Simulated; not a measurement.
## TiSi2 (Zhiqinite, Fddd): mode 5 B2g against volume, fitted and tested on a withheld row

The database entry behind the starting cell is an old determination (1939), so it need not match the best structure at ambient conditions.

System: TiSi2 (Zhiqinite, Fddd), 4 Si and 2 Ti in the cell. From the study “Phonons of TiSi2 (Zhiqinite, Fddd) against volume”.

Method: DFT LDA, scalar-relativistic, plane waves, PAW; PAW set soft_1. Settings shared by all rows: cutoff 420 eV. These are harmonic frequencies at zero temperature: anharmonic shifts, linewidths and thermal expansion are left out. The PAW files were made for PBE; the program adapts parts of them to the functional of the run, but their partial waves stay those of PBE, an approximation that was not tested in this session. Only the zone centre was solved, so an instability at another wavevector cannot show here.

Each mode is tracked from rest by its pattern, and modes that stay within 0.3 cm⁻¹ of each other stand once; the 10 lowest of 15 levels; shape and atoms are relaxed in each cell where symmetry leaves them free; all runs use 12×12×12 k points and Methfessel-Paxton smearing of 0.2 eV.

Computed values, one withheld:

| volume (Å³/atom) | mode 5 B2g (cm⁻¹) |
| --- | --- |
| 12.147 | 213.22 |
| 12.417 | 210.61 |
| 12.687 | 207.94 |
| 12.957 | 205.19 |
| 13.227 | 202.41 |
| 13.362 | ? |
| 13.497 | 199.58 |
| 13.767 | 196.70 |
| 14.037 | 193.78 |
| 14.307 | 190.79 |

**Question.** What mode 5 B2g should the row at volume = 13.362 Å³/atom hold? Fit a suitable law to the other rows.

**Law.** A mode obeys ln ω = const − γ ln V where its Grüneisen parameter γ is constant; over this range γ drifts, so a cubic in u = ln(V/13.362) is fitted. In symbols, ln ω = c0 + c1 u + c2 u² + c3 u³, with mode 5 B2g in cm⁻¹.

**Fit.** Least squares on 9 rows gives c0 = 5.30332, c1 = -0.69746, c2 = -0.89678 and c3 = -0.77268.

| volume (Å³/atom) | ln ω | computed | fit | computed − fit |
| --- | --- | --- | --- | --- |
| 12.147 | 5.3623 | 213.22 | 213.221 | -0.001 |
| 12.417 | 5.3500 | 210.61 | 210.599 | 0.011 |
| 12.687 | 5.3372 | 207.94 | 207.924 | 0.016 |
| 12.957 | 5.3239 | 205.19 | 205.195 | -0.005 |
| 13.227 | 5.3103 | 202.41 | 202.413 | -0.003 |
| 13.497 | 5.2962 | 199.58 | 199.580 | 0.000 |
| 13.767 | 5.2817 | 196.70 | 196.699 | 0.001 |
| 14.037 | 5.2667 | 193.78 | 193.771 | 0.009 |
| 14.307 | 5.2512 | 190.79 | 190.800 | -0.010 |

At u = 0 the slope gives γ = −c1 = 0.697, and γ changes by −2 c2 = 1.79 per unit of ln V.

**Prediction.** At volume = 13.362 Å³/atom, the fit gives ln ω = 5.3033, so the law predicts 201.003 cm⁻¹. The computed value is 201.01 cm⁻¹, within one unit of its last digit of the prediction. The row lies between fitted rows, so this is an interpolation.

Wall times in the study that this comes from, which may hold more runs than are used here (LDA, TiSi2, 6 atoms, cutoff 420 eV), all on 8 threads of Arm Neoverse V2, shared host:

| run | k-mesh | runs | wall time |
| --- | --- | --- | --- |
| cell relaxation | 10×10×10 | 1 | 15 s |
| cell relaxation | 12×12×12 | 10 | 16 to 23 s each |
| DFPT phonons | 12×12×12 | 10 | 75 to 93 s each |

[Hosts, paths, dates, database ids (printed as entryN), source tags and the programs' standing remarks are cut or masked in the printed files.]
